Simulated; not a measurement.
**V_O (site 1) (0) in a 48-atom cell of ZrO2 (P2_1/c)**

Aim: the structure, spin and electronic states of V_O (site 1) in ZrO2 (P2_1/c) with charge 0. The model is a cell of 48 host atoms with 1 O taken out.

Program: an electronic-structure code. Level of theory: plane-wave PAW DFT, r2SCAN; relaxation and single points of a defect supercell. Results are calculated unless marked as measured.

## Step 1: Set-up

The cell holds 47 atoms: 16 Zr and 31 O. Its edges and angles: a = 9.552 Å, b = 8.562 Å, c = 9.552 Å, α = 110.9°, β = 113.6°, γ = 108.1°. It derives from ZrO2 (space group P2_1/c). Nearest the centre at fractional (0.382, 0.536, 0.397): Zr2 at 2.15 Å, Zr11 at 2.17 Å, Zr13 at 2.26 Å, Zr6 at 2.27 Å, O21 at 2.55 Å, O29 at 2.59 Å, O25 at 2.67 Å, O28 at 2.67 Å.

Screening for the image-charge correction: ε∞ = principal values (4.99, 5.46, 5.48), ε0 = principal values (17.55, 22.75, 24.92), computed on the host (DFPT, PBEsol, on the r2SCAN cell), and a cell off the functional's own equilibrium shifts the ionic part.

The cell's shortest repeat is 8.6 Å.

## Step 2: Relaxation, r2SCAN

Each atom starts 0.05 Å or so off its site in a random direction. Forces are taken at one point at (¼, ¼, ¼).

q0.relax/input.yaml reads:

```yaml
crystal:
  lattice:
    - [-6.0240142, 5.22701853, 5.25565336]
    - [4.28047292, -5.22701853, 5.2591817]
    - [6.0240142, 5.22701853, -5.25565336]
  atoms:
    - { symbol: Zr, position: [0.37406424, 0.25704826, 0.84087228] }
    - { symbol: Zr, position: [0.37406424, 0.75704826, 0.34087228] }
    - { symbol: Zr, position: [0.87406424, 0.25704826, 0.34087228] }
    - { symbol: Zr, position: [0.87406424, 0.75704826, 0.84087228] }
    - { symbol: Zr, position: [0.41617598, 0.00704826, 0.13298402] }
    - { symbol: Zr, position: [0.41617598, 0.50704826, 0.63298402] }
    - { symbol: Zr, position: [0.91617598, 0.00704826, 0.63298402] }
    - { symbol: Zr, position: [0.91617598, 0.50704826, 0.13298402] }
    - { symbol: Zr, position: [0.08382402, 0.49295174, 0.86701598] }
    - { symbol: Zr, position: [0.08382402, 0.99295174, 0.36701598] }
    - { symbol: Zr, position: [0.58382402, 0.49295174, 0.36701598] }
    - { symbol: Zr, position: [0.58382402, 0.99295174, 0.86701598] }
    - { symbol: Zr, position: [0.12593576, 0.24295174, 0.15912772] }
    - { symbol: Zr, position: [0.12593576, 0.74295174, 0.65912772] }
    - { symbol: Zr, position: [0.62593576, 0.24295174, 0.65912772] }
    - { symbol: Zr, position: [0.62593576, 0.74295174, 0.15912772] }
    - { symbol: O, position: [0.00516793, 0.45661479, 0.61775793] }
    - { symbol: O, position: [0.00516793, 0.95661479, 0.11775793] }
    - { symbol: O, position: [0.50516793, 0.45661479, 0.11775793] }
    - { symbol: O, position: [0.50516793, 0.95661479, 0.61775793] }
    - { symbol: O, position: [0.33885686, 0.20661479, 0.20144686] }
    - { symbol: O, position: [0.33885686, 0.70661479, 0.70144686] }
    - { symbol: O, position: [0.83885686, 0.20661479, 0.70144686] }
    - { symbol: O, position: [0.83885686, 0.70661479, 0.20144686] }
    - { symbol: O, position: [0.13973257, 0.28624497, 0.40388444] }
    - { symbol: O, position: [0.13973257, 0.78624497, 0.90388444] }
    - { symbol: O, position: [0.63973257, 0.28624497, 0.90388444] }
    - { symbol: O, position: [0.63973257, 0.78624497, 0.40388444] }
    - { symbol: O, position: [0.11763947, 0.46375503, 0.1034876] }
    - { symbol: O, position: [0.11763947, 0.96375503, 0.6034876] }
    - { symbol: O, position: [0.61763947, 0.46375503, 0.6034876] }
    - { symbol: O, position: [0.61763947, 0.96375503, 0.1034876] }
    - { symbol: O, position: [0.38236053, 0.03624497, 0.8965124] }
    - { symbol: O, position: [0.38236053, 0.53624497, 0.3965124] }
    - { symbol: O, position: [0.88236053, 0.03624497, 0.3965124] }
    - { symbol: O, position: [0.88236053, 0.53624497, 0.8965124] }
    - { symbol: O, position: [0.36026743, 0.21375503, 0.59611556] }
    - { symbol: O, position: [0.36026743, 0.71375503, 0.09611556] }
    - { symbol: O, position: [0.86026743, 0.21375503, 0.09611556] }
    - { symbol: O, position: [0.86026743, 0.71375503, 0.59611556] }
    - { symbol: O, position: [0.16114314, 0.29338521, 0.79855314] }
    - { symbol: O, position: [0.16114314, 0.79338521, 0.29855314] }
    - { symbol: O, position: [0.66114314, 0.29338521, 0.29855314] }
    - { symbol: O, position: [0.66114314, 0.79338521, 0.79855314] }
    - { symbol: O, position: [0.49483207, 0.04338521, 0.38224207] }
    - { symbol: O, position: [0.49483207, 0.54338521, 0.88224207] }
    - { symbol: O, position: [0.99483207, 0.04338521, 0.88224207] }
    - { symbol: O, position: [0.99483207, 0.54338521, 0.38224207] }
  supercell: [1, 1, 1]
  defects: [{ vacancy: 33 }]
basis:
  ecutwfc: 500
  xc_grid: 2
hamiltonian:
  xc: r2scan
  pseudopotentials: { kind: paw, paw: { folder: soft_1 } }
kpoints:
  mp_grid: { grid: [1, 1, 1], shift: [0.25, 0.25, 0.25] }
scf:
  occupations: { method: fixed }
  max_iter: 60
output:
  forces: true
  charged_corrections:
    epsilon: [[5.41, 0.0, 0.17], [0.0, 5.46, 0.0], [0.17, 0.0, 5.06]]
    static_epsilon: [[24.57, 0.0, 1.56], [0.0, 22.75, 0.0], [1.56, 0.0, 17.9]]
relax:
  f_tol: 0.02
  max_steps: 80
  random_displacement: { amplitude: 0.05, seed: 3618 }
checkpoint:
  write: "../q0.relax.run"
  compress: false
  write_wavefunctions: true
  write_every: 100000
```

Command:

```console
> dft run input.yaml --threads 4 --pin off --max-ram 7536MiB --backend cpu --events-out ev --progress --plain --runs-dir out
```

Numbers of over 12 decimals in the logs are rounded to 6 here.

The program printed:

```text
[... repeated set-up lines and file paths are left out, and long positions are rounded to six places ...]
Engine: dft, aarch64-unknown-linux-gnu
Pseudopotentials: kind: paw
Pseudopotential: Zr, paw, valence charge 12, recommended cutoff 500 eV (meta_gga), soft_1/Zr.paw
Pseudopotential: O, paw, valence charge 6, recommended cutoff 500 eV (meta_gga), soft_1/O.paw
Functional definition: r2SCAN
  parameter k0 = 0.174
  parameter k1 = 0.065
  parameter a1 = 4.9479
  exchange = r2scan_x(k0 = k0, k1 = k1, a1 = a1)
  correlation = r2scan_c
Crystal: 47 atoms, lattice volume = 566.380 Å³
Basis set: ecut = 500 eV, 14407 PW (Γ), exchange–correlation on 144×128×144 points (8 copies of the dense FFT grid, shifted against one another)
Bands: 236, of which v1, the nominal top of the filled ones, is band 189 counted from 1 (188 counted from 0)
Symmetry: 1 space group operations
k-points: 1
Non-local potential: Zr, projectors of the file, l = 0: 3, l = 1: 2, l = 2: 2, l = 3: 1
Non-local potential: O, projectors of the file, l = 0: 2, l = 1: 2, l = 2: 1
PAW form: soft (Blöchl's): semilocal exchange-correlation on the pseudo side does not see the compensation charge
PAW frozen core: Zr, regenerated for the run's functional (the file was generated under x = pbe(κ = 0.804, μ = 0.219515), c = pbe(β = 0.066725))
PAW frozen core: O, regenerated for the run's functional (the file was generated under x = pbe(κ = 0.804, μ = 0.219515), c = pbe(β = 0.066725))
PAW one-centre angular grid: Zr, 590 points (default); XC on 160 Gauss nodes
PAW one-centre angular grid: O, 302 points (default); XC on 160 Gauss nodes
Initial density: superposition of atomic densities (chi_scale 0.1, normalization cell, long waves kept (reshape's long-wave potential 0.18 eV rms))
Initial wavefunctions: pseudopotential atomic-orbital guess
Functional: x = r2scan, c = r2scan; τ floored in thin density (d = 2e-4 eV/Å³)
SCF iter   1: F=—  HF=-84836.940942 eV  |F-HF|=—  |Δ(HF+E_count)|=         —  Δρ=5.96e-2  dr2=2.23e1  dr2_τ=3.91e0  ethr=3.10e-3  ⟨swp⟩=5.0  Hψ=652  notcnv=0  defer=44
preconditioner: auto → Resta (q_TF=auto, 2.550 Å⁻¹)  ε∞=5.1  [insulator: Δε(μ)=1.936 eV  Ē_g=12.147 eV  n_scr=160 (ndim 8)  ℏωp=24.7 eV  f_vac=0.000  ε∞_Penn≈5.1]
SCF iter   2: F=—  HF=-84837.639969 eV  |F-HF|=—  |Δ(HF+E_count)|=   6.99e-1  Δρ=3.52e-2  dr2=6.03e0  dr2_τ=5.66e-1  ethr=3.10e-3  ⟨swp⟩=2.0  Hψ=381  notcnv=0  defer=44
SCF iter   3: F=—  HF=-84838.885207 eV  |F-HF|=—  |Δ(HF+E_count)|=    1.25e0  Δρ=1.30e-2  dr2=1.28e0  dr2_τ=1.08e-1  ethr=1.59e-3  ⟨swp⟩=3.0  Hψ=257  notcnv=0  defer=44
SCF iter   4: F=—  HF=-84838.792829 eV  |F-HF|=—  |Δ(HF+E_count)|=   9.24e-2  Δρ=3.60e-3  dr2=7.22e-2  dr2_τ=5.74e-3  ethr=3.39e-4  ⟨swp⟩=2.0  Hψ=381  notcnv=0  defer=44
SCF iter   5: F=—  HF=-84838.806315 eV  |F-HF|=—  |Δ(HF+E_count)|=   1.35e-2  Δρ=1.15e-3  dr2=7.29e-3  dr2_τ=8.37e-4  ethr=1.91e-5  ⟨swp⟩=3.0  Hψ=306  notcnv=0  defer=45
SCF iter   6: F=—  HF=-84838.806839 eV  |F-HF|=—  |Δ(HF+E_count)|=   5.23e-4  Δρ=7.17e-4  dr2=2.38e-3  dr2_τ=3.00e-4  ethr=1.93e-6  ⟨swp⟩=2.0  Hψ=363  notcnv=0  defer=45
SCF iter   7: F=—  HF=-84838.806492 eV  |F-HF|=—  |Δ(HF+E_count)|=   3.47e-4  Δρ=1.33e-4  dr2=8.61e-5  dr2_τ=1.13e-5  ethr=6.28e-7  ⟨swp⟩=2.0  Hψ=318  notcnv=0  defer=45
SCF iter   8: F=-84838.806521 eV  HF=-84838.806522 eV  |F-HF|=1.26e-6  |Δ(HF+E_count)|=   3.06e-5  Δρ=3.76e-5  dr2=7.82e-6  dr2_τ=1.05e-6  ethr=2.65e-9  ⟨swp⟩=3.0  Hψ=923  notcnv=0
SCF 1 converged in 8 iterations: F = -84838.806521 eV  dr2 = 7.82e-6
  greatest PAW one-centre occupation: 1.005 electrons in one spin orbital (limit 2), on the Zr atom at site 14 (counted from 0), in its partial waves of l = 0
relax step   1: F+E_penalty+E_count = -84838.80652110 eV  Δ(F+E_penalty+E_count) = +0.000e0 eV  max|allowed force component| = 1.373e0 eV/Å  Δτ_max = 0.0000 Å  (8 SCF iters, dr2 threshold 1.00e-5 eV, accepted)
[... the SCF cycles and remarks between the steps are left out from here to the last step ...]
relax step   2: F+E_penalty+E_count = -84839.35323527 eV  Δ(F+E_penalty+E_count) = -5.467e-1 eV  max|allowed force component| = 1.003e0 eV/Å  Δτ_max = 0.1010 Å  (6 SCF iters, dr2 threshold 1.00e-4 eV, accepted)
relax step   3: F+E_penalty+E_count = -84839.71316660 eV  Δ(F+E_penalty+E_count) = -3.599e-1 eV  max|allowed force component| = 1.949e-1 eV/Å  Δτ_max = 0.0710 Å  (6 SCF iters, dr2 threshold 6.28e-5 eV, accepted)
relax step   4: F+E_penalty+E_count = -84839.72614226 eV  Δ(F+E_penalty+E_count) = -1.298e-2 eV  max|allowed force component| = 1.914e-1 eV/Å  Δτ_max = 0.0347 Å  (6 SCF iters, dr2 threshold 2.37e-6 eV, accepted)
relax step   5: F+E_penalty+E_count = -84839.73287860 eV  Δ(F+E_penalty+E_count) = -6.736e-3 eV  max|allowed force component| = 3.102e-2 eV/Å  Δτ_max = 0.0170 Å  (5 SCF iters, dr2 threshold 2.29e-6 eV, accepted)
SCF iter   1: F=—  HF=-84839.732124 eV  |F-HF|=—  |Δ(HF+E_count)|=         —  Δρ=2.66e-4  dr2=2.22e-4  dr2_τ=6.45e-3  ethr=8.20e-7  ⟨swp⟩=4.0  Hψ=501  notcnv=0  defer=45
SCF iter   2: F=—  HF=-84839.732999 eV  |F-HF|=—  |Δ(HF+E_count)|=   8.75e-4  Δρ=1.46e-4  dr2=7.28e-5  dr2_τ=6.94e-6  ethr=5.87e-8  ⟨swp⟩=2.0  Hψ=441  notcnv=0  defer=45
SCF iter   3: F=—  HF=-84839.733163 eV  |F-HF|=—  |Δ(HF+E_count)|=   1.64e-4  Δρ=4.28e-5  dr2=5.62e-6  dr2_τ=1.73e-6  ethr=1.93e-8  ⟨swp⟩=2.0  Hψ=303  notcnv=0  defer=43
SCF iter   4: F=—  HF=-84839.733167 eV  |F-HF|=—  |Δ(HF+E_count)|=   4.17e-6  Δρ=1.88e-5  dr2=9.81e-7  dr2_τ=1.67e-7  ethr=1.49e-9  ⟨swp⟩=2.0  Hψ=317  notcnv=0  defer=43
SCF iter   5: F=—  HF=-84839.733167 eV  |F-HF|=—  |Δ(HF+E_count)|=   6.78e-7  Δρ=9.06e-6  dr2=2.92e-7  dr2_τ=3.85e-8  ethr=2.60e-10  ⟨swp⟩=2.0  Hψ=318  notcnv=0  defer=43
SCF iter   6: F=-84839.733168 eV  HF=-84839.733168 eV  |F-HF|=2.65e-9  |Δ(HF+E_count)|=   1.27e-7  Δρ=1.18e-6  dr2=4.72e-9  dr2_τ=5.51e-10  ethr=2.65e-11  ⟨swp⟩=4.0  Hψ=795  notcnv=0
SCF 6 converged in 6 iterations: F = -84839.733168 eV  dr2 = 4.72e-9
relax step   6: F+E_penalty+E_count = -84839.73316762 eV  Δ(F+E_penalty+E_count) = -2.890e-4 eV  max|allowed force component| = 8.435e-3 eV/Å  Δτ_max = 0.0046 Å  (6 SCF iters, accepted)
NSCF: frozen V_eff on 1 k-points
the band table was solved once a step of the walk had ended and its energy, with any forces and stress, was formed, with the checks that follow a solve (1070 applications of the Hamiltonian). They found nothing against the state; [...]
iter 1 solved again at ethr=1.27e-12 eV; its pass at ethr=3.10e-3 eV (dr2=4.81e-9 eV) is discarded
SCF iter   1: F=—  HF=-84839.733168 eV  |F-HF|=—  |Δ(HF+E_count)|=         —  Δρ=1.18e-6  dr2=4.72e-9  dr2_τ=5.50e-10  ethr=1.27e-12  ⟨swp⟩=2.0  Hψ=823  notcnv=0
SCF iter   2: F=-84839.733168 eV  HF=-84839.733168 eV  |F-HF|=1.30e-9  |Δ(HF+E_count)|=   2.01e-9  Δρ=6.79e-7  dr2=1.83e-9  dr2_τ=1.82e-10  ethr=1.25e-12  ⟨swp⟩=2.0  Hψ=429  notcnv=0
SCF 7 converged in 2 iterations: F = -84839.733168 eV  dr2 = 1.83e-9
NSCF: frozen V_eff on 1 k-points
the band table was solved once a step of the walk had ended and its energy, with any forces and stress, was formed, with the checks that follow a solve (742 applications of the Hamiltonian). They found nothing against the state; [...]
SCF converged after 2 iterations
Free energy (F): -84839.733168 eV
Harris-Foulkes:  -84839.733168 eV  (|F-HF|=1.30e-9)
Internal energy: -84839.733168 eV  (E = F + TS)
E sigma→0 (E₀):  -84839.733168 eV
Fermi energy:    12.429904 eV
--- Per-component energies (eV) ---
  E_band       = -1884.518411
  E_kinetic    = 10344.062850
  E_local      = -20032.697042  (includes V_loc(G=0)·N_el)
  E_nonlocal   = 2748.281896
  E_hartree    = 7010.947456
  E_xc         = -4619.025620
  E_vxc        = -6450.380156  (∫ρ·V_xc dr)
  E_paw        = -52794.832708  (= ΣΔE_a)
  E_vpaw       = -2909.686828  (= ΣTr[D̂ρ^β])
  E_aug_tail   = 0.008223  (compensation charges beyond the density's cutoff)
  E_vtau       = 393.998578  (kinetic-family band-sum trace: ∫τ·v_τ [+ j·A + Jᵃ·Aᵃ] dr)
  E_ewald      = -27492.852180
  E_core_change = -3.626044  (= ΣΔE_core)
  E_smearing   = -0.000000  (= −TS)
  E_closure    = 0.000000  (closes the sum)
  Σ components = -84839.733168   (vs F -84839.733168, Δ=0.00e0)
--- Forces (eV/Å), atoms counted from 1 ---
  atom   1  Zr    -0.00316276     0.00029564     0.00448500
  atom   2  Zr    -0.00140449    -0.00142587    -0.00189374
  [... 3 atoms left out ...]
  atom   6  Zr     0.00253420     0.00052547     0.00184204
  [... 4 atoms left out ...]
  atom  11  Zr    -0.00448029    -0.00810763     0.00153697
  [... 1 atom left out ...]
  atom  13  Zr    -0.00383256     0.00303095    -0.00047048
  [... 6 atoms left out ...]
  atom  20  O      0.00284515     0.00376613     0.00229649
  atom  21  O      0.00107469    -0.00079407    -0.00220240
  [... 3 atoms left out ...]
  atom  25  O     -0.00051043     0.00202191     0.00223152
  [... 2 atoms left out ...]
  atom  28  O      0.00293010     0.00004968     0.00373916
  atom  29  O     -0.00123389    -0.00253942    -0.00045580
  [... 1 atom left out ...]
  atom  31  O     -0.00221160     0.00057515    -0.00420047
  [... 16 atoms left out ...]
  max |Σ_I F_I| component: 1.04e-3 eV/Å
--- Band table (eV) ---
  k-point 0: bands = ["-39.1693", "-39.1586", "-39.1479", "-39.1407", [... 228 left out ...] "17.1152", "17.1701", "17.2097", "17.3225"]
--- Relaxed structure (6 steps of the walk, 6 accepted, 0 SCFs on fresh bases) ---
  F+E_penalty+E_count = -84839.73316762 eV   max|allowed force component| = 8.435e-3 eV/Å
  atoms:
    - { symbol: Zr, position: [0.373778, 0.255227, 0.841526] }
    - { symbol: Zr, position: [0.373351, 0.755317, 0.339394] }
    [... 3 atoms left out ...]
    - { symbol: Zr, position: [0.416081, 0.505745, 0.634983] }
    [... 4 atoms left out ...]
    - { symbol: Zr, position: [0.583098, 0.493217, 0.367352] }
    [... 1 atom left out ...]
    - { symbol: Zr, position: [0.126133, 0.241817, 0.158253] }
    [... 6 atoms left out ...]
    - { symbol: O, position: [0.502568, 0.954221, 0.616452] }
    - { symbol: O, position: [0.339240, 0.207603, 0.205450] }
    [... 3 atoms left out ...]
    - { symbol: O, position: [0.144146, 0.290493, 0.403641] }
    [... 2 atoms left out ...]
    - { symbol: O, position: [0.635157, 0.781525, 0.405301] }
    - { symbol: O, position: [0.124650, 0.467405, 0.113407] }
    [... 1 atom left out ...]
    - { symbol: O, position: [0.615463, 0.462587, 0.601611] }
    [... 16 atoms left out ...]
```

It took 75 s on 4 threads of Arm Neoverse V1, shared host; peak memory 1.4 GiB.

Step by step:

| step | energy less that of the first step (eV) | largest force component (eV/Å) |
| --- | --- | --- |
| 1 | 0.0000 | 1.3731 |
| 2 | -0.5467 | 1.0028 |
| 3 | -0.9066 | 0.1949 |
| 4 | -0.9196 | 0.1914 |
| 5 | -0.9264 | 0.0310 |
| 6 | -0.9266 | 0.0084 |

The atoms that moved most (Å, from the sites as typed, ahead of the random displacement, the mean shift of all atoms taken out):

| atom | dx | dy | dz | length |
| --- | --- | --- | --- | --- |
| O29 | 0.034 | 0.064 | 0.012 | 0.074 |
| O25 | -0.009 | -0.006 | 0.055 | 0.056 |
| O28 | 0.017 | 0.003 | -0.048 | 0.051 |
| O21 | 0.027 | 0.013 | -0.006 | 0.031 |
| O46 | -0.024 | 0.011 | 0.014 | 0.030 |
| O44 | -0.012 | 0.019 | 0.019 | 0.029 |
| O43 | -0.017 | -0.019 | 0.014 | 0.029 |
| O24 | 0.018 | 0.013 | -0.016 | 0.027 |

The largest force component ends at 0.0084 eV/Å, within the tolerance of 0.02 eV/Å. The energy fell by 0.93 eV, counted from the randomly displaced start.

The atoms nearest to the centre after the run:

| atom | distance (Å) |
| --- | --- |
| Zr2 | 2.149 |
| Zr11 | 2.164 |
| Zr13 | 2.263 |
| Zr6 | 2.291 |
| O29 | 2.518 |
| O21 | 2.535 |
| O28 | 2.608 |
| O25 | 2.618 |

(Continued in part 2 of 2.)

[Logs are printed without paths, hosts, clocks, repeated set-up lines and the standing remarks that a program may print on its own settings, such as how far it seeks lower states.]

[Hosts, paths, dates, database ids (printed as entryN), source tags and the programs' standing remarks are cut or masked in the printed files.]

[A defect's name tells the site on which it was built; relaxed atoms can leave that site.]

[For some hosts the program warned that the k-mesh of the response run may be too coarse for force constants and the static dielectric constant; such warnings are not shown here.]
